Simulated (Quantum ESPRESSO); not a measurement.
# The (100) face of wurtzite ZnO (12-atom slab): surface electronic structure, part 4 of 5

How far below the vacuum do the levels of the (100) face of wurtzite ZnO (12-atom slab) lie, and where along the normal do they sit?

From the literature, measured:
- Work function, pristine mixed-terminated surface: 4.5 eV (laser photoelectron spectroscopy, secondary electron cutoff; hydrothermal single crystal, sputtered and annealed in UHV; Freshly annealed surface; illumination lowers the work function by a few 10 meV). “Local Aspects of Hydrogen-Induced Metallization of the ZnO(10\mathbf\overline10) Surface”, 2015, arxiv:1502.04869.
- Band energy, valence band maximum against Fermi level, without pump: -3.2 eV (photoelectron spectroscopy; n-type single crystal, Ar sputtered and annealed in ultrahigh vacuum; 100 K; referenced to the Fermi level of an n-doped sample, so it depends on doping and surface band bending; not the band gap). “Ultrafast generation and decay of a surface metal”, 2021, pmc:7881126.

Quantum ESPRESSO 7.5; DFT, PBEsol, plane waves, ultrasoft GBRV pseudopotentials, scalar-relativistic.

So far, gap on the k-mesh (eV): step 2 (relaxing the atoms) 1.00; step 3 (self-consistent run) 1.00.

## (5) Projected DOS and spectra (continued)

Sums over each group's atoms; left-over states aren't shared out by site. Site centres, by row:

| group | element | shell | occupied states | centre of occupied part (eV) | centre up to the window's top (eV) |
| --- | --- | --- | --- | --- | --- |
| layer 1 | Zn | 4p | 0.8017 | -8.251 | 0.8506 |
| layer 1 | Zn | 4s | 0.5597 | -6.449 | -0.7283 |
| layer 1 | O | 2p | 4.957 | -2.47 | -1.945 |
| layer 1 | Zn | 3d | 9.948 | -5.349 | -5.322 |
| layer 1 | O | 2s | 1.656 | -15.85 | -13.63 |
| layer 2 | O | 2s | 1.635 | -17.03 | -14.2 |
| layer 2 | Zn | 4s | 0.5179 | -6.705 | -1.822 |
| layer 2 | Zn | 4p | 0.9203 | -8.086 | -2.778 |
| layer 2 | O | 2p | 4.953 | -3.758 | -3.082 |
| layer 2 | Zn | 3d | 9.958 | -4.359 | -4.347 |
| layer 3 | Zn | 4s | 0.5145 | -6.778 | -1.701 |
| layer 3 | Zn | 4p | 0.9463 | -8.403 | -2.317 |
| layer 3 | O | 2s | 1.646 | -16.4 | -13.78 |
| layer 3 | Zn | 3d | 9.962 | -4.854 | -4.837 |
| layer 3 | O | 2p | 4.935 | -3.158 | -2.608 |
| middle | Zn | 3d | 9.962 | -4.854 | -4.837 |
| middle | O | 2p | 4.935 | -3.158 | -2.608 |
| middle | Zn | 4p | 0.9463 | -8.403 | -2.317 |
| middle | Zn | 4s | 0.5145 | -6.778 | -1.701 |
| middle | O | 2s | 1.646 | -16.4 | -13.78 |
| other layers | Zn | 4s | 1.078 | -6.572 | -1.194 |
| other layers | Zn | 4p | 1.722 | -8.162 | -0.5121 |
| other layers | O | 2p | 9.909 | -3.114 | -2.515 |
| other layers | Zn | 3d | 19.91 | -4.853 | -4.835 |
| other layers | O | 2s | 3.291 | -16.43 | -13.92 |

Recipe: projected DOS times atomic cross section and asymmetry factor (linear light, 0° from the polarisation), occupied states only, a Lorentzian width of 0.2 eV growing by 0.05 eV per eV of binding energy, and a resolution of 0.15 eV. Each atom is damped by exp[−depth/(λ cos θ)], θ = 0° from the normal, λ from the universal curve. Curves are cut 10 eV under the photon energy, above any shell that the free atom's threshold puts out of reach, or at the lower edge of the window: 11.2 eV at 21.2 eV, 20.2 eV at 150 eV, 20.2 eV at 1486.7 eV and 20.2 eV at 5414.7 eV. Matrix elements of the solid and inelastic losses aren't modelled, nor non-dipole terms, which matter above 3 keV.

Share of each shell in the spectrum's area (%), by photon energy:

| shell | 21.2 eV | 150 eV | 1486.7 eV | 5414.7 eV |
| --- | --- | --- | --- | --- |
| Zn 4p | 0.7 | 0.1 | 0.8 | 1.8 |
| Zn 4s | 0.1 | 0.2 | 2.3 | 14.9 |
| O 2s | 0.0 | 6.5 | 16.5 | 40.6 |
| Zn 3d | 13.8 | 82.5 | 78.8 | 41.7 |
| O 2p | 85.5 | 10.7 | 1.7 | 0.9 |

Cross sections used, in Mb an electron:

| shell | 21.2 eV | 150 eV | 1486.7 eV | 5414.7 eV |
| --- | --- | --- | --- | --- |
| Zn 4p | 0.12 | 0.0038 | 9.7e-5 | 2.9e-6 |
| Zn 4s | 0.018 | 0.016 | 4.0e-4 | 2.8e-5 |
| O 2s | - | 0.15 | 9.4e-4 | 2.4e-5 |
| Zn 3d | 0.39 | 0.51 | 0.0011 | 8.0e-6 |
| O 2p | 2.7 | 0.098 | 6.3e-5 | 4.6e-7 |

## (6) Bands by layer

The bands are solved at chosen points on the fixed potential, and their plane-wave coefficients give each state's share by layer.

File bands.in:

```
&control
  calculation = 'bands'
  prefix = 'pes'
  outdir = './tmp'
  pseudo_dir = './pp'
  verbosity = 'high'
/
&system
  ibrav = 0
  nat = 12
  ntyp = 2
  ecutwfc = 40.0
  ecutrho = 200.0
  occupations = 'smearing'
  nbnd = 89
  smearing = 'fd'
  degauss = 0.00147
/
&electrons
  conv_thr = 7.2e-08
  mixing_beta = 0.3
  electron_maxstep = 120
  mixing_mode = 'local-TF'
  diago_full_acc = .true.
/
ATOMIC_SPECIES
O 15.9990 o_pbesol_v1.2.uspp.F.UPF
Zn 65.3800 zn_pbesol_v1.uspp.F.UPF
CELL_PARAMETERS angstrom
 3.249307870 0.000000000 0.000000000
 0.000000000 5.205709640 0.000000000
 0.000000000 0.000000000 20.565961280
ATOMIC_POSITIONS crystal
O 0.250000000 0.620127680 0.658362910
Zn 0.250000000 -0.029797610 0.643692120
Zn 0.750000000 0.508230990 0.618116080
O 0.750000000 0.128526840 0.615146450
O 0.750000000 0.620990000 0.522804540
Zn 0.750000000 0.000000000 0.522804540
Zn 0.250000000 0.500000000 0.477195460
O 0.250000000 0.120990000 0.477195460
O 0.250000000 0.628526840 0.384853550
Zn 0.250000000 0.008230990 0.381883920
Zn 0.750000000 0.470202390 0.356307880
O 0.750000000 0.120127680 0.341637090
K_POINTS crystal
36
 0.50000000 0.00000000 0.00000000 1
 0.45833333 0.00000000 0.00000000 1
 0.41666667 0.00000000 0.00000000 1
 0.37500000 0.00000000 0.00000000 1
 0.33333333 0.00000000 0.00000000 1
 0.29166667 0.00000000 0.00000000 1
 ! [... 28 more points ...]
 0.50000000 0.16666667 0.00000000 1
 0.50000000 0.08333333 0.00000000 1
```

Run with:

```sh
$ OMP_NUM_THREADS=1 mpirun -n 4 pw.x -nk 4 -in bands.in > bands.out
```

Log:

```text
[banner, memory and clock lines left out]
Program PWSCF v.7.5 starts

          URL

     Atomic positions and unit cell read from directory:
     ./tmp/pes.save/

     Message from routine setup:
     using ibrav=0 with symmetry is DISCOURAGED, use correct ibrav instead

     G-vector sticks info

     bravais-lattice index     =            0
     lattice parameter (alat)  =       6.1403  a.u.
     unit-cell volume          =    2347.5585 (a.u.)^3
     number of atoms/cell      =           12
     number of atomic types    =            2
     number of electrons       =       156.00
     number of Kohn-Sham states=           89
     kinetic-energy cutoff     =      40.0000  Ry
     charge density cutoff     =     200.0000  Ry
     Exchange-correlation= SLA  PW   PSX  PSC
                           (   1   4  10   8   0   0   0)

     celldm(1)=   6.140302  celldm(2)=   0.000000  celldm(3)=   0.000000
     celldm(4)=   0.000000  celldm(5)=   0.000000  celldm(6)=   0.000000

     crystal axes: (cart. coord. in units of alat)
               a(1) = (   1.000000   0.000000   0.000000 )
               a(2) = (   0.000000   1.602098   0.000000 )
               a(3) = (   0.000000   0.000000   6.329336 )

     reciprocal axes: (cart. coord. in units 2 pi/alat)
               b(1) = (  1.000000  0.000000  0.000000 )
               b(2) = (  0.000000  0.624182  0.000000 )
               b(3) = (  0.000000  0.000000  0.157994 )

     PseudoPot. # 1 for O  read from file:
     ./pp/o_pbesol_v1.2.uspp.F.UPF
     Pseudo is Ultrasoft + core correction, Zval =  6.0
     Generated by new atomic code, or converted to UPF format
     Using radial grid of  737 points,  5 beta functions with:
                l(1) =   0
                l(2) =   0
                l(3) =   1
                l(4) =   1
                l(5) =   2
     Q(r) pseudized with  8 coefficients,  rinner =    0.900   0.900   0.900
                                                       0.900   0.900

     PseudoPot. # 2 for Zn read from file:
     ./pp/zn_pbesol_v1.uspp.F.UPF
     Pseudo is Ultrasoft, Zval = 20.0
     Generated by new atomic code, or converted to UPF format
     Using radial grid of  943 points,  6 beta functions with:
                l(1) =   0
                l(2) =   0
                l(3) =   1
                l(4) =   1
                l(5) =   2
                l(6) =   2
     Q(r) pseudized with  8 coefficients,  rinner =    1.100   1.100   1.100
                                                       1.100   1.100

     atomic species   valence    mass     pseudopotential
     O                 6.00    15.99900     O ( 1.00)
     Zn               20.00    65.38000     Zn( 1.00)

      4 Sym. Ops. (no inversion) found ( 3 have fractional translation)

                                    s                        frac. trans.

      isym =  1     identity

 cryst.   s( 1) = (     1          0          0      )
                  (     0          1          0      )
                  (     0          0          1      )

 cart.    s( 1) = (  1.0000000  0.0000000  0.0000000 )
                  (  0.0000000  1.0000000  0.0000000 )
                  (  0.0000000  0.0000000  1.0000000 )

      isym =  2     180 deg rotation - cart. axis [0,1,0]

 cryst.   s( 2) = (    -1          0          0      )    f =(  0.0000000 )
                  (     0          1          0      )       ( -0.5000000 )
                  (     0          0         -1      )       (  0.0000000 )

 cart.    s( 2) = ( -1.0000000  0.0000000  0.0000000 )    f =(  0.0000000 )
                  (  0.0000000  1.0000000  0.0000000 )       ( -0.8010490 )
                  (  0.0000000  0.0000000 -1.0000000 )       (  0.0000000 )

      isym =  3     inv. 180 deg rotation - cart. axis [0,0,1]

 cryst.   s( 3) = (     1          0          0      )    f =( -0.5000000 )
                  (     0          1          0      )       ( -0.5000000 )
                  (     0          0         -1      )       (  0.0000000 )

 cart.    s( 3) = (  1.0000000  0.0000000  0.0000000 )    f =( -0.5000000 )
                  (  0.0000000  1.0000000  0.0000000 )       ( -0.8010490 )
                  (  0.0000000  0.0000000 -1.0000000 )       (  0.0000000 )

      isym =  4     inv. 180 deg rotation - cart. axis [1,0,0]

 cryst.   s( 4) = (    -1          0          0      )    f =(  0.5000000 )
                  (     0          1          0      )       (  0.0000000 )
                  (     0          0          1      )       (  0.0000000 )

 cart.    s( 4) = ( -1.0000000  0.0000000  0.0000000 )    f =(  0.5000000 )
                  (  0.0000000  1.0000000  0.0000000 )       (  0.0000000 )
                  (  0.0000000  0.0000000  1.0000000 )       (  0.0000000 )

   Cartesian axes

     site n.     atom                  positions (alat units)
         1        O      tau(   1) = (   0.2500000   0.9935053   4.1670001  )
         2        Zn     tau(   2) = (   0.2500000  -0.0477387   4.0741437  )
         3        Zn     tau(   3) = (   0.7500000   0.8142359   3.9122644  )
         4        O      tau(   4) = (   0.7500000   0.2059126   3.8934686  )
         5        O      tau(   5) = (   0.7500000   0.9948868   3.3090056  )
         6        Zn     tau(   6) = (   0.7500000   0.0000000   3.3090056  )
         7        Zn     tau(   7) = (   0.2500000   0.8010490   3.0203304  )
         8        O      tau(   8) = (   0.2500000   0.1938378   3.0203304  )
         9        O      tau(   9) = (   0.2500000   1.0069616   2.4358674  )
        10        Zn     tau(  10) = (   0.2500000   0.0131869   2.4170716  )
        11        Zn     tau(  11) = (   0.7500000   0.7533103   2.2551923  )
        12        O      tau(  12) = (   0.7500000   0.1924563   2.1623359  )

   Crystallographic axes

     site n.     atom                  positions (cryst. coord.)
         1        O      tau(   1) = (  0.2500000  0.6201277  0.6583629  )
         2        Zn     tau(   2) = (  0.2500000 -0.0297976  0.6436921  )
         3        Zn     tau(   3) = (  0.7500000  0.5082310  0.6181161  )
         4        O      tau(   4) = (  0.7500000  0.1285268  0.6151464  )
         5        O      tau(   5) = (  0.7500000  0.6209900  0.5228045  )
         6        Zn     tau(   6) = (  0.7500000  0.0000000  0.5228045  )
         7        Zn     tau(   7) = (  0.2500000  0.5000000  0.4771955  )
         8        O      tau(   8) = (  0.2500000  0.1209900  0.4771955  )
         9        O      tau(   9) = (  0.2500000  0.6285268  0.3848535  )
        10        Zn     tau(  10) = (  0.2500000  0.0082310  0.3818839  )
        11        Zn     tau(  11) = (  0.7500000  0.4702024  0.3563079  )
[...]
k(   36) = (   0.5000000   0.0833333   0.0000000), wk =   0.0555556

     Dense  grid:   112145 G-vectors     FFT dimensions: (  30,  48, 180)

     Smooth grid:    80351 G-vectors     FFT dimensions: (  30,  40, 160)

     Dynamical RAM for                 wfc:      13.62 MB

     Dynamical RAM for     wfc (w. buffer):      13.62 MB

     Dynamical RAM for           str. fact:       3.42 MB

     Dynamical RAM for           local pot:       0.00 MB

     Dynamical RAM for          nlocal pot:      28.46 MB

     Dynamical RAM for                qrad:       2.27 MB

     Dynamical RAM for          rho,v,vnew:      11.07 MB

     Dynamical RAM for           G-vectors:       7.03 MB

     Dynamical RAM for          h,s,v(r/c):       1.45 MB

     Dynamical RAM for          <psi|beta>:       0.25 MB

     Dynamical RAM for                 psi:      27.24 MB

     Dynamical RAM for                hpsi:      27.24 MB

     Dynamical RAM for                spsi:      27.24 MB

     Dynamical RAM for      wfcinit/wfcrot:      27.42 MB

     Dynamical RAM for           addusdens:      83.42 MB

     Check: negative core charge=   -0.000001

     The potential is recalculated from file :
     ./tmp/pes.save/charge-density

     negative rho (up, down):  1.460E-03 0.000E+00
     Starting wfcs are  102 randomized atomic wfcs

     Band Structure Calculation
     Davidson diagonalization with overlap

     Computing kpt #:     1  of     9 on this pool

     Computing kpt #:     2  of     9 on this pool

     Computing kpt #:     3  of     9 on this pool

     Computing kpt #:     4  of     9 on this pool

     Computing kpt #:     5  of     9 on this pool

     Computing kpt #:     6  of     9 on this pool

     Computing kpt #:     7  of     9 on this pool

     Computing kpt #:     8  of     9 on this pool

     Computing kpt #:     9  of     9 on this pool

     ethr =  4.62E-11,  avg # of iterations = 38.6

     End of band structure calculation

          k = 0.5000 0.0000 0.0000 ( 10036 PWs)   bands (ev):

  -123.7287-123.7287-123.2256-123.2256-122.7141-122.7141 -78.2317 -78.2317
   -78.0119 -78.0119 -77.9919 -77.9919 -77.5923 -77.5923 -77.5806 -77.5806
   -77.5697 -77.5697 -77.1064 -77.1064 -77.0663 -77.0663 -77.0425 -77.0425
   -17.6682 -17.6682 -16.9789 -16.9789 -16.4885 -16.4885  -6.2094  -6.2094
    -6.0312  -6.0312  -5.6551  -5.6551  -5.5416  -5.5416  -5.4313  -5.4313
    -5.2762  -5.2762  -5.1818  -5.1818  -5.1321  -5.1321  -4.8657  -4.8657
    -4.7458  -4.7458  -4.5911  -4.5911  -4.5643  -4.5643  -4.4334  -4.4334
    -4.0981  -4.0981  -3.9651  -3.9651  -3.8627  -3.8627  -3.6039  -3.6039
    -3.1951  -3.1951  -2.8971  -2.8971  -2.5938  -2.5938  -1.9172  -1.9172
    -1.4584  -1.4584  -0.9571  -0.9571  -0.6951  -0.6951   5.1800   5.1800
     5.7268   5.7268   6.4710   6.4710   7.6889   7.6889   8.1453   8.1453
     8.5194

          k = 0.4583 0.0000 0.0000 ( 10028 PWs)   bands (ev):

  -123.7287-123.7287-123.2256-123.2256-122.7141-122.7141 -78.2317 -78.2317
   -78.0118 -78.0118 -77.9919 -77.9919 -77.5924 -77.5923 -77.5807 -77.5806
   -77.5698 -77.5696 -77.1064 -77.1064 -77.0663 -77.0663 -77.0424 -77.0424
   -17.6806 -17.6686 -17.0112 -16.9537 -16.4916 -16.4909  -6.2285  -6.2201
    -6.0371  -6.0095  -5.6952  -5.6305  -5.5415  -5.5009  -5.4384  -5.4175
    -5.3045  -5.2597  -5.2372  -5.1887  -5.1388  -5.0967  -4.8537  -4.8493
    -4.7618  -4.7497  -4.6230  -4.6000  -4.5570  -4.5385  -4.4578  -4.3980
[...]
8.4466

          k = 0.4167 0.0000 0.0000 ( 10016 PWs)   bands (ev):

  -123.7287-123.7287-123.2256-123.2256-122.7141-122.7141 -78.2317 -78.2317
[...]
8.2480

          k = 0.3750 0.0000 0.0000 ( 10008 PWs)   bands (ev):

  -123.7287-123.7287-123.2256-123.2256-122.7141-122.7141 -78.2317 -78.2317
[...]
8.2522

          k = 0.3333 0.0000 0.0000 (  9994 PWs)   bands (ev):

  -123.7287-123.7287-123.2256-123.2256-122.7141-122.7141 -78.2317 -78.2317
[...]
8.1754

          k = 0.2917 0.0000 0.0000 ( 10034 PWs)   bands (ev):

  -123.7287-123.7287-123.2257-123.2256-122.7141-122.7141 -78.2317 -78.2317
[...]
8.1316

          k = 0.2500 0.0000 0.0000 ( 10034 PWs)   bands (ev):

  -123.7287-123.7287-123.2257-123.2256-122.7141-122.7141 -78.2317 -78.2317
[...]
8.0765

          k = 0.2083 0.0000 0.0000 (  9992 PWs)   bands (ev):

  -123.7287-123.7287-123.2257-123.2256-122.7141-122.7141 -78.2317 -78.2317
[...]
8.0943

          k = 0.1667 0.0000 0.0000 ( 10019 PWs)   bands (ev):

  -123.7288-123.7288-123.2257-123.2256-122.7142-122.7142 -78.2317 -78.2317
[...]
8.0808

          k = 0.1250 0.0000 0.0000 ( 10029 PWs)   bands (ev):

  -123.7288-123.7288-123.2257-123.2256-122.7142-122.7142 -78.2318 -78.2317
[...]
7.9683

          k = 0.0833 0.0000 0.0000 (  9995 PWs)   bands (ev):

  -123.7288-123.7288-123.2257-123.2256-122.7142-122.7142 -78.2318 -78.2318
[...]
7.7831

          k = 0.0417 0.0000 0.0000 ( 10027 PWs)   bands (ev):

  -123.7288-123.7288-123.2257-123.2256-122.7142-122.7142 -78.2318 -78.2318
[...]
7.6448

          k = 0.0000 0.0000 0.0000 ( 10041 PWs)   bands (ev):

  -123.7288-123.7288-123.2257-123.2256-122.7142-122.7142 -78.2318 -78.2318
[...]
7.5948

          k = 0.0000 0.0520 0.0000 ( 10013 PWs)   bands (ev):

  -123.7288-123.7288-123.2257-123.2256-122.7142-122.7142 -78.2318 -78.2318
[...]
7.5241

          k = 0.0000 0.1040 0.0000 ( 10004 PWs)   bands (ev):

  -123.7288-123.7288-123.2257-123.2256-122.7142-122.7142 -78.2318 -78.2318
[...]
7.3844

          k = 0.0000 0.1560 0.0000 ( 10012 PWs)   bands (ev):

  -123.7288-123.7288-123.2257-123.2256-122.7142-122.7142 -78.2318 -78.2318
[...]
7.5383

[...]
k = 0.4167 0.3121 0.0000 ( 10070 PWs)   bands (ev):

  -123.7287-123.7287-123.2256-123.2256-122.7141-122.7141 -78.2317 -78.2317
[...]
8.6351

          k = 0.4583 0.3121 0.0000 ( 10078 PWs)   bands (ev):

  -123.7287-123.7287-123.2256-123.2256-122.7141-122.7141 -78.2317 -78.2317
[...]
8.5725

          k = 0.5000 0.3121 0.0000 ( 10044 PWs)   bands (ev):

  -123.7287-123.7287-123.2256-123.2256-122.7141-122.7141 -78.2317 -78.2317
[...]
8.5436

          k = 0.5000 0.2601 0.0000 ( 10062 PWs)   bands (ev):

  -123.7287-123.7287-123.2256-123.2256-122.7141-122.7141 -78.2317 -78.2317
[...]
8.5890

          k = 0.5000 0.2081 0.0000 ( 10048 PWs)   bands (ev):

  -123.7287-123.7287-123.2256-123.2256-122.7141-122.7141 -78.2317 -78.2317
[...]
8.6232

          k = 0.5000 0.1560 0.0000 ( 10044 PWs)   bands (ev):

  -123.7287-123.7287-123.2256-123.2256-122.7141-122.7141 -78.2317 -78.2317
[...]
8.6159

          k = 0.5000 0.1040 0.0000 ( 10006 PWs)   bands (ev):

  -123.7287-123.7287-123.2256-123.2256-122.7141-122.7141 -78.2317 -78.2317
[...]
8.5729

          k = 0.5000 0.0520 0.0000 ( 10030 PWs)   bands (ev):

  -123.7287-123.7287-123.2256-123.2256-122.7141-122.7141 -78.2317 -78.2317
[...]
-17.6664 -17.6664 -16.9795 -16.9795 -16.4877 -16.4877  -6.2224  -6.2224
    -6.0507  -6.0507  -5.6611  -5.6611  -5.5445  -5.5445  -5.4365  -5.4365
    -5.2976  -5.2976  -5.1828  -5.1828  -5.1317  -5.1317  -4.8820  -4.8820
    -4.7504  -4.7504  -4.6468  -4.6468  -4.5085  -4.5085  -4.4208  -4.4208
    -4.1067  -4.1067  -3.9621  -3.9621  -3.8500  -3.8500  -3.6237  -3.6237
    -3.2070  -3.2070  -2.8147  -2.8147  -2.5608  -2.5608  -1.8958  -1.8958
    -1.4189  -1.4189  -0.9799  -0.9799  -0.6962  -0.6962   5.1702   5.1702
     5.7148   5.7148   6.4745   6.4745   7.6632   7.6632   8.1602   8.1602
     8.5337

     XML data file, pseudopotentials, collected wavefunctions

                                        0.00s GPU  (     380 calls)
```

It took 2.3 min on 4 MPI ranks of Intel Xeon at 2.70GHz, shared host.

A(k,E), total over k along the path and E. Zero: valence-band maximum.

Ten even steps from '0' (0.1 eV⁻¹) to '9' (15.9 eV⁻¹), each cell a mean:
```
1110000111111122110011100111112211111
1000000111211111111101111000111111111
1220000000001111111110011133111111111
0001100000000000111111111100000000000
0000100000000000000011110000000000000
0000000000000000011100000000000000000
0000000000000000000000000000000000000
0000000000000000000000000000000000000
0000000000000000000000000000000000000
0000000000000000000000000000000000000
0000000001222222211100000000000000000
1112233444443433322333321111100011111
2223332221211122335554455544444443322
3221111111112222342222322233445432233
1122332222222222113333333222111123221
4321222222111121210001123322100000234
3444433221122122222222122234555555433
6666677777666655555555556666777777766
8889988788888887666666666666666666788
9998878877788888888888899999999999999
4444455566666665555555554443333344444
0001111111111112222222222222222221100
```
Columns: k along the path (Å⁻¹) from 0 to 3.14 (not evenly spaced); rows upwards: E (eV) from -7.1 to 6.3.

A(k,E), top over k along the path and E. Zero: valence-band maximum.

Values in eV⁻¹, 12 rows by 16 columns, each cell a mean:
```
0.71 0.31 0.34 0.58 0.74 0.78 0.95 0.78 0.62 0.85 0.65 0.62 1.05 1.31 1.12 0.95
0.88 0.74 0.34 0.21 0.34 0.42 0.58 0.91 1.08 0.90 0.86 1.13 0.73 0.54 0.65 0.76
0.03 0.28 0.54 0.36 0.29 0.30 0.31 0.56 0.72 0.65 0.37 0.05 0.03 0.03 0.03 0.03
0.02 0.02 0.15 0.45 0.39 0.38 0.46 0.30 0.08 0.04 0.03 0.02 0.02 0.02 0.02 0.02
0.02 0.03 0.03 0.09 0.31 0.34 0.23 0.05 0.04 0.04 0.03 0.03 0.02 0.02 0.02 0.02
0.06 0.07 0.11 0.30 0.90 1.13 0.99 0.70 0.44 0.21 0.10 0.07 0.06 0.06 0.06 0.06
1.31 1.47 1.86 2.03 1.57 1.41 1.52 1.69 2.01 2.08 2.00 1.65 1.35 1.29 1.39 1.32
1.27 1.34 1.13 0.92 1.10 1.14 1.36 1.69 1.67 1.71 1.52 1.77 2.11 2.16 1.65 1.27
1.84 1.58 1.32 1.32 1.02 0.90 0.99 1.10 1.19 1.26 1.66 1.58 1.07 0.90 1.21 1.80
3.47 3.52 3.60 3.42 3.28 3.20 2.83 2.46 2.41 2.50 2.60 2.79 3.19 3.32 3.46 3.52
4.25 4.21 3.97 3.75 3.87 3.95 3.89 3.76 3.73 3.79 3.87 3.96 4.31 4.49 4.44 4.31
1.55 1.55 1.79 2.06 2.11 2.14 2.23 2.39 2.40 2.18 2.04 1.86 1.74 1.74 1.66 1.57
```
Columns: k along the path (Å⁻¹) from 0 to 3.14 (not evenly spaced); rows upwards: E (eV) from -7.1 to 6.3.

(Part 4 of 5 ends here.)

[Logs are printed without paths, hosts, clocks, repeated set-up lines and the standing remarks that a program may print on its own settings, such as how far it seeks lower states.]

[Hosts, paths, dates, database ids (printed as entryN), source tags and the programs' standing remarks are cut or masked in the printed files.]

[Maps of the electrostatic potential energy from the unnamed code leave out the sawtooth potential of an applied field or a dipole correction, so their vacuum need not be flat; work functions include it.]
